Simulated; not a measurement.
## The antisite H_Al in AlH3 (R-3c) at charge +1

Aim: the structure, spin and electronic states of H_Al in AlH3 (R-3c) with charge +1. The model is a cell of 64 host atoms with 1 Al taken out and 1 H put in.

Calculated with an electronic-structure code; plane-wave PAW DFT, LDA and r2SCAN; relaxation and single points of a defect supercell at fixed charge in a uniform background.

## Step 1: The structure

The cell holds 64 atoms: 15 Al and 49 H. Its edges and angles: a = 9.236 Å, b = 9.236 Å, c = 9.236 Å, α = 55.4°, β = 55.4°, γ = 55.4°. It derives from AlH3 (space group R-3c). Nearest the centre at fractional (0.500, 0.500, 0.500): H58 at 0.00 Å, H56 at 1.71 Å, H13 at 1.71 Å, H23 at 1.71 Å, H38 at 1.71 Å, H28 at 1.71 Å, H43 at 1.71 Å, H39 at 3.04 Å. The cell carries charge +1.

Coordinates:

```xyz
64
Lattice="4.2944 2.4794 7.7916 -4.2944 2.4794 7.7916 0.0000 -4.9587 7.7916" Properties=species:S:1:pos:R:3 pbc="T T T"
Al    0.0000    0.0000    5.8437
Al    0.0000    0.0000    0.0000
H    -0.7360    1.2045    4.8698
H     1.4112    0.0352    4.8698
H     0.6751    1.2397    6.8177
H    -1.4112   -0.0352    6.8177
H     0.7360   -1.2045    6.8177
H    -0.6751   -1.2397    4.8698
Al    0.0000   -2.4794    9.7396
Al    0.0000   -2.4794    3.8958
H    -0.7360   -1.2748    8.7656
H     1.4112   -2.4442    8.7656
H     0.6751   -1.2397   10.7135
H    -1.4112   -2.5145   10.7135
H     0.7360   -3.6839   10.7135
H    -0.6751   -3.7190    8.7656
Al   -2.1472    1.2397    9.7396
Al   -2.1472    1.2397    3.8958
H    -2.8832    2.4442    8.7656
H    -0.7360    1.2748    8.7656
H    -1.4720    2.4794   10.7135
H    -3.5584    1.2045   10.7135
H    -1.4112    0.0352   10.7135
H    -2.8223    0.0000    8.7656
Al   -2.1472   -1.2397   13.6354
Al   -2.1472   -1.2397    7.7916
H    -2.8832   -0.0352   12.6614
H    -0.7360   -1.2045   12.6614
H    -1.4720    0.0000   14.6093
H    -3.5584   -1.2748   14.6093
H    -1.4112   -2.4442   14.6093
H    -2.8223   -2.4794   12.6614
Al    2.1472    1.2397    9.7396
Al    2.1472    1.2397    3.8958
H     1.4112    2.4442    8.7656
H     3.5584    1.2748    8.7656
H     2.8223    2.4794   10.7135
H     0.7360    1.2045   10.7135
H     2.8832    0.0352   10.7135
H     1.4720    0.0000    8.7656
Al    2.1472   -1.2397   13.6354
Al    2.1472   -1.2397    7.7916
H     1.4112   -0.0352   12.6614
H     3.5584   -1.2045   12.6614
H     2.8223    0.0000   14.6093
H     0.7360   -1.2748   14.6093
H     2.8832   -2.4442   14.6093
H     1.4720   -2.4794   12.6614
Al    0.0000    2.4794   13.6354
Al    0.0000    2.4794    7.7916
H    -0.7360    3.6839   12.6614
H     1.4112    2.5145   12.6614
H     0.6751    3.7190   14.6093
H    -1.4112    2.4442   14.6093
H     0.7360    1.2748   14.6093
H    -0.6751    1.2397   12.6614
Al    0.0000    0.0000   17.5312
H     0.0000    0.0000   11.6875
H    -0.7360    1.2045   16.5572
H     1.4112    0.0352   16.5572
H     0.6751    1.2397   18.5052
H    -1.4112   -0.0352   18.5052
H     0.7360   -1.2045   18.5052
H    -0.6751   -1.2397   16.5572
```

Screening for the image-charge correction: ε∞ = (5.15, 5.15, 5.35), ε0 = (11.67, 11.67, 14.54), computed on the host (DFPT, LDA).

The cell's shortest repeat is 8.6 Å.

The total moment is held at 1 μB.

## Step 2: Geometry, LDA

Each atom starts 0.03 Å or so off its site in a random direction: a symmetric start keeps its symmetry, and would miss off-centre moves and Jahn–Teller distortions. Forces are taken at the zone centre alone. The cell holds 1 electron fewer than the neutral one, with a uniform background that keeps it neutral on the whole. The electron count is odd, so at least one spin is unpaired; this run locks the moment at 1 μB.

A first try with fixed occupations did not converge (60 cycles in all, 20 s). This run has a Fermi–Dirac width of 0.01 eV.

qp1_M1.relax_smeared/input.yaml

```yaml
crystal:
  lattice:
    - [2.14718722, 1.23967914, 3.89582123]
    - [-2.14718722, 1.23967914, 3.89582123]
    - [0.0, -2.47935823, 3.89582125]
  atoms:
    - { symbol: Al, position: [0.5, 0.5, 0.5] }
    - { symbol: Al, position: [0.0, 0.0, 0.0] }
    - { symbol: H, position: [0.40721507, 0.75, 0.09278493] }
    - { symbol: H, position: [0.75, 0.09278493, 0.40721507] }
    - { symbol: H, position: [0.90721507, 0.59278493, 0.25] }
    - { symbol: H, position: [0.25, 0.90721507, 0.59278493] }
    - { symbol: H, position: [0.59278493, 0.25, 0.90721507] }
    - { symbol: H, position: [0.09278493, 0.40721507, 0.75] }
  supercell: [2, 2, 2]
  defects: [{ substitution: { at: 57, symbol: H } }]
total_charge: 1
basis:
  ecutwfc: 420
  xc_grid: 2
hamiltonian:
  xc: lda
kpoints:
  mp_grid: { grid: [1, 1, 1] }
magnetization:
  spin_polarized: true
  initial_magnetization: 1
  spin_locking: { lock_magnetization: hard }
scf:
  occupations: { method: fermi_dirac, width: 0.01 }
  max_iter: 60
output:
  forces: true
  charged_corrections:
    epsilon: [5.15, 5.15, 5.35]
    static_epsilon: [11.67, 11.67, 14.54]
relax:
  f_tol: 0.02
  max_steps: 80
  random_displacement: { amplitude: 0.03, seed: 6345 }
checkpoint:
  write: "../qp1_M1.relax_smeared.run"
  compress: false
  write_wavefunctions: true
  write_every: 100000
```

Started as:

```
$ dft run input.yaml --threads 2 --pin off --max-ram 3768MiB --backend cpu --events-out ev --progress --plain --runs-dir out
```

Numbers of over 12 decimals in the logs are rounded to 6 here.

What it wrote:

```text
[... repeated set-up lines and file paths are left out, and long positions are rounded to six places ...]
Engine: dft, aarch64-unknown-linux-gnu
Pseudopotentials: kind: paw
Pseudopotential: Al, paw, valence charge 3, recommended cutoff 420 eV (normal), Al.paw
Pseudopotential: H, paw, valence charge 1, recommended cutoff 420 eV (normal), H.paw
Functional definition: SPW92
  exchange = slater_x
  correlation = pw_c
Crystal: 64 atoms, lattice volume = 497.759 Å³
Basis set: ecut = 420 eV, 9777 PW (Γ), exchange–correlation on 128×128×128 points (8 copies of the dense FFT grid, shifted against one another)
Bands: 111, of which v1, the nominal top of the filled ones, is band 47 counted from 1 (46 counted from 0)
Symmetry: 1 space group operations
k-points: 1
Non-local potential: Al, projectors of the file, l = 0: 2, l = 1: 2, l = 2: 1
Non-local potential: H, projectors of the file, l = 0: 2, l = 1: 1
PAW form: soft (Blöchl's): semilocal exchange-correlation on the pseudo side does not see the compensation charge
PAW frozen core: Al, regenerated for the run's functional, and the local potential with it (the file was generated under x = pbe(κ = 0.804, μ = 0.219515), c = pbe(β = 0.066725))
PAW one-centre angular grid: Al, 110 points (default); XC on 64 Gauss nodes
PAW one-centre angular grid: H, 110 points (default); XC on 64 Gauss nodes
Starting moments: Σ|m| = 1 μB on 64 of 64 sites
Initial wavefunctions: pseudopotential atomic-orbital guess
Functional: x = slater, c = lda
SCF iter   1: F=—  HF=-8461.731052 eV  |F-HF|=—  |Δ(HF+E_count)|=         —  Δρ=4.20e-2 (↑4.20e-2 ↓4.20e-2)  dr2=2.87e1  dr2_m=6.04e-2  M=1.000 μB ∫|m|=1.015 μB  β_m=0.30  ethr=3.10e-3  ⟨swp⟩=6.0  Hψ=1074  notcnv=0  defer=89
preconditioner: auto → Resta (q_TF=auto, 2.063 Å⁻¹)  ε∞=2.9  [insulator: Δε(μ)=0.049 eV  Ē_g=11.685 eV  σ=0.010 eV  W_gap=0.84  n_scr=70 (ndim 8)  ℏωp=16.1 eV  f_vac=0.000  D(μ)=14.35/eV (n_scr^D=100)  ε∞_Penn≈2.9]
spin=Collinear: Resta preconditioning applied to the charge; magnetization (m = ρ↑ − ρ↓) channel mixes plain (no charge-response kernel on spin).
SCF iter   2: F=—  HF=-8456.326030 eV  |F-HF|=—  |Δ(HF+E_count)|=    5.41e0  Δρ=2.87e-2 (↑2.87e-2 ↓2.82e-2)  dr2=1.29e1  dr2_m=3.95e-2  M=1.000 μB ∫|m|=1.021 μB  β_m=0.58  ethr=3.10e-3  ⟨swp⟩=3.0  Hψ=359  notcnv=0  defer=106
SCF iter   3: F=—  HF=-8453.501731 eV  |F-HF|=—  |Δ(HF+E_count)|=    2.82e0  Δρ=1.72e-2 (↑1.72e-2 ↓1.49e-2)  dr2=1.11e1  dr2_m=3.56e-2  M=1.000 μB ∫|m|=1.054 μB  β_m=0.45  ethr=3.10e-3  ⟨swp⟩=2.5  Hψ=221  notcnv=0  defer=106
SCF iter   4: F=—  HF=-8451.957162 eV  |F-HF|=—  |Δ(HF+E_count)|=    1.54e0  Δρ=7.86e-3 (↑7.86e-3 ↓3.99e-3)  dr2=1.18e0  dr2_m=4.67e-2  M=1.000 μB ∫|m|=1.131 μB  β_m=0.51  ethr=3.10e-3  ⟨swp⟩=2.0  Hψ=260  notcnv=0  defer=112
SCF iter   5: F=—  HF=-8451.805804 eV  |F-HF|=—  |Δ(HF+E_count)|=   1.51e-1  Δρ=2.80e-3 (↑2.80e-3 ↓2.24e-3)  dr2=1.18e-1  dr2_m=9.50e-3  M=1.000 μB ∫|m|=1.063 μB  β_m=0.59  ethr=1.26e-3  ⟨swp⟩=2.0  Hψ=120  notcnv=0  defer=112
SCF iter   6: F=—  HF=-8451.812555 eV  |F-HF|=—  |Δ(HF+E_count)|=   6.75e-3  Δρ=2.05e-3 (↑2.05e-3 ↓1.72e-3)  dr2=1.12e-1  dr2_m=4.66e-3  M=1.000 μB ∫|m|=1.071 μB  β_m=0.51  ethr=1.27e-4  ⟨swp⟩=2.0  Hψ=278  notcnv=0  defer=112
SCF iter   7: F=—  HF=-8451.805566 eV  |F-HF|=—  |Δ(HF+E_count)|=   6.99e-3  Δρ=1.57e-3 (↑1.57e-3 ↓1.03e-3)  dr2=3.62e-2  dr2_m=3.87e-3  M=1.000 μB ∫|m|=1.077 μB  β_m=0.50  ethr=1.21e-4  ⟨swp⟩=2.0  Hψ=128  notcnv=0  defer=112
SCF iter   8: F=—  HF=-8451.806169 eV  |F-HF|=—  |Δ(HF+E_count)|=   6.03e-4  Δρ=1.14e-3 (↑1.14e-3 ↓8.03e-4)  dr2=1.64e-2  dr2_m=2.54e-3  M=1.000 μB ∫|m|=1.082 μB  β_m=0.49  ethr=3.89e-5  ⟨swp⟩=1.5  Hψ=111  notcnv=0  defer=112
SCF iter   9: F=—  HF=-8451.807329 eV  |F-HF|=—  |Δ(HF+E_count)|=   1.16e-3  Δρ=9.81e-4 (↑9.81e-4 ↓3.79e-4)  dr2=9.57e-3  dr2_m=1.51e-3  M=1.000 μB ∫|m|=1.088 μB  β_m=0.46  ethr=1.77e-5  ⟨swp⟩=2.0  Hψ=118  notcnv=0  defer=112
SCF iter  10: F=—  HF=-8451.807840 eV  |F-HF|=—  |Δ(HF+E_count)|=   5.11e-4  Δρ=3.28e-4 (↑3.28e-4 ↓2.31e-4)  dr2=1.35e-3  dr2_m=1.66e-4  M=1.000 μB ∫|m|=1.091 μB  β_m=0.48  ethr=1.03e-5  ⟨swp⟩=2.0  Hψ=156  notcnv=0  defer=112
SCF iter  11: F=—  HF=-8451.807858 eV  |F-HF|=—  |Δ(HF+E_count)|=   1.81e-5  Δρ=3.10e-4 (↑3.10e-4 ↓2.33e-4)  dr2=7.36e-4  dr2_m=2.64e-4  M=1.000 μB ∫|m|=1.091 μB  β_m=0.55  ethr=1.45e-6  ⟨swp⟩=1.0  Hψ=222  notcnv=0  defer=112
SCF iter  12: F=—  HF=-8451.808063 eV  |F-HF|=—  |Δ(HF+E_count)|=   2.05e-4  Δρ=2.09e-4 (↑1.93e-4 ↓2.09e-4)  dr2=3.60e-4  dr2_m=1.49e-4  M=1.000 μB ∫|m|=1.092 μB  β_m=0.72  ethr=7.91e-7  ⟨swp⟩=2.0  Hψ=122  notcnv=0  defer=112
SCF iter  13: F=—  HF=-8451.808509 eV  |F-HF|=—  |Δ(HF+E_count)|=   4.45e-4  Δρ=2.45e-4 (↑2.45e-4 ↓2.17e-4)  dr2=1.36e-3  dr2_m=1.09e-4  M=1.000 μB ∫|m|=1.094 μB  β_m=0.49  ethr=3.87e-7  ⟨swp⟩=2.0  Hψ=198  notcnv=0  defer=112  recentre
SCF iter  14: F=—  HF=-8451.808468 eV  |F-HF|=—  |Δ(HF+E_count)|=   4.07e-5  Δρ=1.55e-4 (↑8.29e-5 ↓1.55e-4)  dr2=9.00e-5  dr2_m=6.28e-5  M=1.000 μB ∫|m|=1.094 μB  β_m=0.77  ethr=3.87e-7  ⟨swp⟩=2.0  Hψ=130  notcnv=0  defer=112
SCF iter  15: F=—  HF=-8451.808783 eV  |F-HF|=—  |Δ(HF+E_count)|=   3.15e-4  Δρ=1.85e-4 (↑1.85e-4 ↓6.21e-5)  dr2=3.35e-4  dr2_m=5.09e-5  M=1.000 μB ∫|m|=1.097 μB  β_m=0.31  ethr=9.68e-8  ⟨swp⟩=2.0  Hψ=204  notcnv=0  defer=112  recentre
SCF iter  16: F=—  HF=-8451.808743 eV  |F-HF|=—  |Δ(HF+E_count)|=   4.06e-5  Δρ=1.22e-4 (↑7.96e-5 ↓1.22e-4)  dr2=7.54e-5  dr2_m=4.06e-5  M=1.000 μB ∫|m|=1.096 μB  β_m=0.20  ethr=9.68e-8  ⟨swp⟩=2.0  Hψ=182  notcnv=0  defer=112
SCF iter  17: F=—  HF=-8451.808966 eV  |F-HF|=—  |Δ(HF+E_count)|=   2.23e-4  Δρ=9.88e-5 (↑9.88e-5 ↓7.03e-5)  dr2=3.67e-5  dr2_m=2.91e-5  M=1.000 μB ∫|m|=1.098 μB  β_m=0.47  ethr=8.10e-8  ⟨swp⟩=2.0  Hψ=204  notcnv=0  defer=112
SCF iter  18: F=—  HF=-8451.809141 eV  |F-HF|=—  |Δ(HF+E_count)|=   1.76e-4  Δρ=1.06e-4 (↑1.06e-4 ↓9.37e-5)  dr2=1.31e-4  dr2_m=3.24e-5  M=1.000 μB ∫|m|=1.103 μB  β_m=0.18  ethr=3.95e-8  ⟨swp⟩=2.5  Hψ=213  notcnv=0  defer=112  recentre
SCF iter  19: F=—  HF=-8451.809132 eV  |F-HF|=—  |Δ(HF+E_count)|=   9.46e-6  Δρ=6.75e-5 (↑5.97e-5 ↓6.75e-5)  dr2=3.92e-6  dr2_m=1.80e-5  M=1.000 μB ∫|m|=1.102 μB  β_m=0.75  ethr=1.08e-8  ⟨swp⟩=2.0  Hψ=432  notcnv=0
SCF iter  20: F=—  HF=-8451.809216 eV  |F-HF|=—  |Δ(HF+E_count)|=   8.35e-5  Δρ=7.23e-5 (↑5.67e-5 ↓7.23e-5)  dr2=1.88e-5  dr2_m=1.76e-5  M=1.000 μB ∫|m|=1.105 μB  β_m=0.88  ethr=4.21e-9  ⟨swp⟩=4.0  Hψ=485  notcnv=0
[...]
relax step  22: F+E_penalty+E_count = -8459.45509477 eV  Δ(F+E_penalty+E_count) = -1.019e-2 eV  max|allowed force component| = 1.508e-1 eV/Å  Δτ_max = 0.0975 Å  (5 SCF iters, dr2 threshold 6.61e-6 eV, accepted)
relax step  23: F+E_penalty+E_count = -8459.45875602 eV  Δ(F+E_penalty+E_count) = -3.661e-3 eV  max|allowed force component| = 1.294e-1 eV/Å  Δτ_max = 0.0597 Å  (5 SCF iters, dr2 threshold 3.96e-6 eV, accepted)
relax step  24: F+E_penalty+E_count = -8459.42122993 eV  Δ(F+E_penalty+E_count) = +3.753e-2 eV  max|allowed force component| = 2.798e-1 eV/Å  Δτ_max = 0.2000 Å  (6 SCF iters, dr2 threshold 1.00e-5 eV, rejected (line search))
relax step  25: F+E_penalty+E_count = -8459.46699246 eV  Δ(F+E_penalty+E_count) = -8.236e-3 eV  max|allowed force component| = 5.485e-2 eV/Å  Δτ_max = 0.0994 Å  (7 SCF iters, accepted)
relax step  26: F+E_penalty+E_count = -8459.46818994 eV  Δ(F+E_penalty+E_count) = -1.197e-3 eV  max|allowed force component| = 1.374e-1 eV/Å  Δτ_max = 0.1000 Å  (6 SCF iters, dr2 threshold 5.41e-7 eV, accepted)
relax step  27: F+E_penalty+E_count = -8459.46917972 eV  Δ(F+E_penalty+E_count) = -9.898e-4 eV  max|allowed force component| = 1.659e-1 eV/Å  Δτ_max = 0.0162 Å  (4 SCF iters, dr2 threshold 3.39e-6 eV, accepted)
relax step  28: F+E_penalty+E_count = -8459.44153147 eV  Δ(F+E_penalty+E_count) = +2.765e-2 eV  max|allowed force component| = 2.156e-1 eV/Å  Δτ_max = 0.0650 Å  (5 SCF iters, dr2 threshold 2.75e-5 eV, rejected (line search))
relax step  29: F+E_penalty+E_count = -8459.47262642 eV  Δ(F+E_penalty+E_count) = -3.447e-3 eV  max|allowed force component| = 3.656e-2 eV/Å  Δτ_max = 0.0317 Å  (6 SCF iters, accepted)
relax step  30: F+E_penalty+E_count = -8459.47290885 eV  Δ(F+E_penalty+E_count) = -2.824e-4 eV  max|allowed force component| = 3.848e-2 eV/Å  Δτ_max = 0.0310 Å  (5 SCF iters, accepted)
relax step  31: F+E_penalty+E_count = -8459.47329908 eV  Δ(F+E_penalty+E_count) = -3.902e-4 eV  max|allowed force component| = 3.327e-2 eV/Å  Δτ_max = 0.0266 Å  (5 SCF iters, accepted)
relax step  32: F+E_penalty+E_count = -8459.47343788 eV  Δ(F+E_penalty+E_count) = -1.388e-4 eV  max|allowed force component| = 4.745e-3 eV/Å  Δτ_max = 0.0081 Å  (4 SCF iters, dr2 threshold 8.28e-7 eV, accepted)
iter 1 solved again at ethr=1.71e-11 eV; its pass at ethr=3.10e-3 eV (dr2=1.59e-8 eV) is discarded
SCF iter   1: F=—  HF=-8459.473438 eV  |F-HF|=—  |Δ(HF+E_count)|=         —  Δρ=8.85e-7 (↑8.85e-7 ↓8.53e-7)  dr2=1.60e-8  dr2_m=9.49e-11  M=1.000 μB ∫|m|=1.064 μB  β_m=0.30  ethr=1.71e-11  ⟨swp⟩=1.0  Hψ=620  notcnv=0  defer=116
SCF iter   2: F=-8459.473438 eV  HF=-8459.473438 eV  |F-HF|=2.46e-10  |Δ(HF+E_count)|=  1.09e-10  Δρ=6.47e-7 (↑6.47e-7 ↓6.31e-7)  dr2=8.31e-9  dr2_m=5.60e-11  M=1.000 μB ∫|m|=1.064 μB  ethr=1.71e-11  ⟨swp⟩=2.0  Hψ=320  notcnv=0
SCF 33 converged in 2 iterations: F = -8459.473438 eV  dr2 = 8.31e-9
relax step  33: F+E_penalty+E_count = -8459.47343788 eV  Δ(F+E_penalty+E_count) = -1.774e-9 eV  max|allowed force component| = 4.738e-3 eV/Å  Δτ_max = 0.0000 Å  (2 SCF iters, accepted)
NSCF: frozen V_eff on 1 k-points
the band table was solved once a step of the walk had ended and its energy, with any forces and stress, was formed, with the checks that follow a solve (1399 applications of the Hamiltonian). They found nothing against the state; [...]
SCF converged after 2 iterations
Magnetization: 1.0000 μB (47.0000 up, 46.0000 down)
Absolute magnetization: 1.0641 μB (∫|ρ↑−ρ↓|, with the PAW one-centre terms)
Spin contamination: 0.0002 ħ² per cell (⟨S²⟩ above its minimum at these occupations)
Per-site moments (μB) at R_I (Å): [(0.013003, 0.711187), (0.00941477, 0.687521), (0.00195121, 0.709418), [... 61 left out ...]
Free energy (F): -8459.473438 eV
Harris-Foulkes:  -8459.473438 eV  (|F-HF|=2.46e-10)
Internal energy: -8459.473438 eV  (E = F + TS)
E sigma→0 (E₀):  -8459.473438 eV
Fermi energy:    3.751546 (↑ 4.264961, ↓ 2.565487) eV
--- Per-component energies (eV) ---
  E_band       = -183.142063
  E_kinetic    = 1020.058512
  E_local      = -705.777989  (includes V_loc(G=0)·N_el)
  E_nonlocal   = 226.002172
  E_hartree    = 182.944446
  E_xc         = -1019.062808
  E_vxc        = -1000.156294  (∫ρ·V_xc dr)
  E_paw        = -6671.754803  (= ΣΔE_a)
  E_vpaw       = -89.097184  (= ΣTr[D̂ρ^β])
  E_aug_tail   = -0.060090  (compensation charges beyond the density's cutoff)
  E_ewald      = -1492.658626
  E_core_change = 0.835748  (= ΣΔE_core)
  E_smearing   = -0.000000  (= −TS)
  E_closure    = 0.000000  (closes the sum)
  E_deformation_potential = 10.554906  (in the stress; not in F)
  Σ components = -8459.473438   (vs F -8459.473438, Δ=0.00e0)
--- Forces (eV/Å), atoms counted from 1 ---
  atom   1  Al    -0.00092169    -0.00096662    -0.00096257
  atom   2  Al     0.00205445    -0.00025835     0.00211229
  [... 10 atoms left out ...]
  atom  13  H     -0.00247367    -0.00117652    -0.00021906
  [... 9 atoms left out ...]
  atom  23  H      0.00248667     0.00084209     0.00410216
  [... 3 atoms left out ...]
  atom  27  H      0.00022691    -0.00022974     0.00044863
  atom  28  H     -0.00046272     0.00405340    -0.00473851
  [... 9 atoms left out ...]
  atom  38  H     -0.00304214    -0.00012527    -0.00392947
  atom  39  H      0.00090027     0.00058477     0.00005416
  [... 3 atoms left out ...]
  atom  43  H     -0.00040807    -0.00415318    -0.00382789
  [... 8 atoms left out ...]
  atom  52  H     -0.00041202     0.00010353    -0.00054714
  [... 3 atoms left out ...]
  atom  56  H      0.00205061    -0.00169555     0.00230276
  [... 1 atom left out ...]
  atom  58  H      0.00445613     0.00452819     0.00436032
  [... 6 atoms left out ...]
  max |Σ_I F_I| component: 5.61e-5 eV/Å
--- Charged-cell corrections in eV (Makov–Payne, q = +1.000 e, ε = [11.670, 11.670, 14.540]) ---
  F (periodic)     = -8459.473438  (uncorrected; the corrections below are reported, never added to it)
  E_corr1          = +0.208954  (monopole, q²α_M/2ε̄L, of the cell on which ε is isotropic)
  F Makov-Payne    = -8459.264483  (F + E_corr1; no measured alignment; for a localised charge, not one spread in a band: unchecked)
  no potential alignment in this run, which stands beside a crystal: run the host's input off dft write-host-input, and read the two finished runs by dft place-levels (neither reads a slab, a wire or a sheet, whose cell leaves a vacuum)
--- Band table (eV) ---
  k-point 0 ↑: bands = ["-7.9391", "-6.1887", "-5.9152", "-5.7650", [... 103 left out ...] "12.9816", "13.1583", "13.2697", "13.5136"]
  k-point 0 ↓: bands = ["-7.9002", "-6.1553", "-5.8771", "-5.7243", [... 103 left out ...] "13.0221", "13.1979", "13.3114", "13.5603"]
--- Relaxed structure (33 steps of the walk, 30 accepted, 0 SCFs on fresh bases) ---
  F+E_penalty+E_count = -8459.47343788 eV   max|allowed force component| = 4.738e-3 eV/Å
  atoms:
    - { symbol: Al, position: [0.237691, 0.251379, 0.259707] }
    - { symbol: Al, position: [-0.005773, 0.021563, -0.006678] }
    [... 10 atoms left out ...]
    - { symbol: H, position: [0.457539, 0.296895, 0.632885] }
    [... 9 atoms left out ...]
    - { symbol: H, position: [0.563388, 0.462861, 0.314276] }
    [... 3 atoms left out ...]
    - { symbol: H, position: [0.193529, 0.867270, 0.557810] }
    - { symbol: H, position: [0.516400, 0.725181, 0.343039] }
    [... 9 atoms left out ...]
    - { symbol: H, position: [0.655338, 0.478693, 0.282620] }
    - { symbol: H, position: [0.781436, 0.123508, 0.461450] }
    [... 3 atoms left out ...]
    - { symbol: H, position: [0.690176, 0.387695, 0.542844] }
    [... 8 atoms left out ...]
    - { symbol: H, position: [0.863101, 0.552052, 0.211922] }
    [... 3 atoms left out ...]
    - { symbol: H, position: [0.527687, 0.706328, 0.432518] }
    [... 1 atom left out ...]
    - { symbol: H, position: [0.609807, 0.343440, 0.588358] }
    [... 6 atoms left out ...]
```

The job ended after 2.3 min (2 threads of Arm Neoverse V2, shared host; peak memory 0.64 GiB; 4.6 min of CPU time).

Relaxation path (22 of 33):

| step | energy less that of the first step (eV) | largest force component (eV/Å) |
| --- | --- | --- |
| 1 | 0.0000 | 0.7284 |
| 3 | -1.9633 | 1.2342 |
| 4 | -2.4289 | 1.2096 |
| 6 | -3.1529 | 0.5767 |
| 7 | -3.5291 | 0.7792 |
| 9 | -4.2267 | 1.3278 |
| 10 | -4.7071 | 1.3567 |
| 12 | -5.7081 | 1.4032 |
| 13 | -6.2439 | 0.3305 |
| 15 | -6.6746 | 0.5180 |
| 16 | -6.9641 | 0.9057 |
| 18 | -7.4417 | 1.0648 |
| 19 | -7.5912 | 0.4667 |
| 21 | -7.6355 | 0.1948 |
| 22 | -7.6457 | 0.1508 |
| 24 | -7.6118 | 0.2798 |
| 25 | -7.6576 | 0.0549 |
| 27 | -7.6597 | 0.1659 |
| 28 | -7.6321 | 0.2156 |
| 30 | -7.6635 | 0.0385 |
| 31 | -7.6639 | 0.0333 |
| 33 | -7.6640 | 0.0047 |

Relaxation steps 20, 24, 28 were tried and not accepted.

The atoms that moved most (Å, from the sites as typed, ahead of the random displacement, the mean shift of all atoms taken out):

| atom | dx | dy | dz | length |
| --- | --- | --- | --- | --- |
| H28 | -0.160 | 2.583 | -0.317 | 2.607 |
| H23 | 1.844 | 0.952 | -0.271 | 2.093 |
| H58 | 1.145 | -0.553 | 0.322 | 1.312 |
| H56 | -0.091 | -0.324 | 0.322 | 0.465 |
| H38 | 0.023 | 0.207 | 0.323 | 0.384 |
| Al25 | -0.291 | -0.066 | 0.128 | 0.324 |
| Al17 | -0.177 | 0.139 | -0.173 | 0.284 |
| H30 | -0.244 | 0.124 | 0.057 | 0.280 |

The largest force component ends at 0.0047 eV/Å, within the tolerance of 0.02 eV/Å. The energy fell by 7.66 eV, counted from the randomly displaced start.

Neighbours of H58 at the end:

| atom | distance (Å) |
| --- | --- |
| H43 | 0.831 |
| H13 | 1.470 |
| H48 | 2.140 |
| Al41 | 2.145 |
| H39 | 2.225 |
| H38 | 2.226 |
| H23 | 2.309 |
| H44 | 2.551 |
| H56 | 2.599 |

Among the atoms that came to bonding distance: H43–H58 0.83 Å (from 1.71); H38–H23 0.80 Å (from 2.44); H28–H56 0.80 Å (from 2.44).

(Continued in part 2 of 3.)

[Logs are printed without paths, hosts, clocks, repeated set-up lines and the standing remarks that a program may print on its own settings, such as how far it seeks lower states.]

[Hosts, paths, dates, database ids (printed as entryN), source tags and the programs' standing remarks are cut or masked in the printed files.]

[A defect's name tells the site on which it was built; relaxed atoms can leave that site.]

[For some hosts the program warned that the k-mesh of the response run may be too coarse for force constants and the static dielectric constant; such warnings are not shown here.]
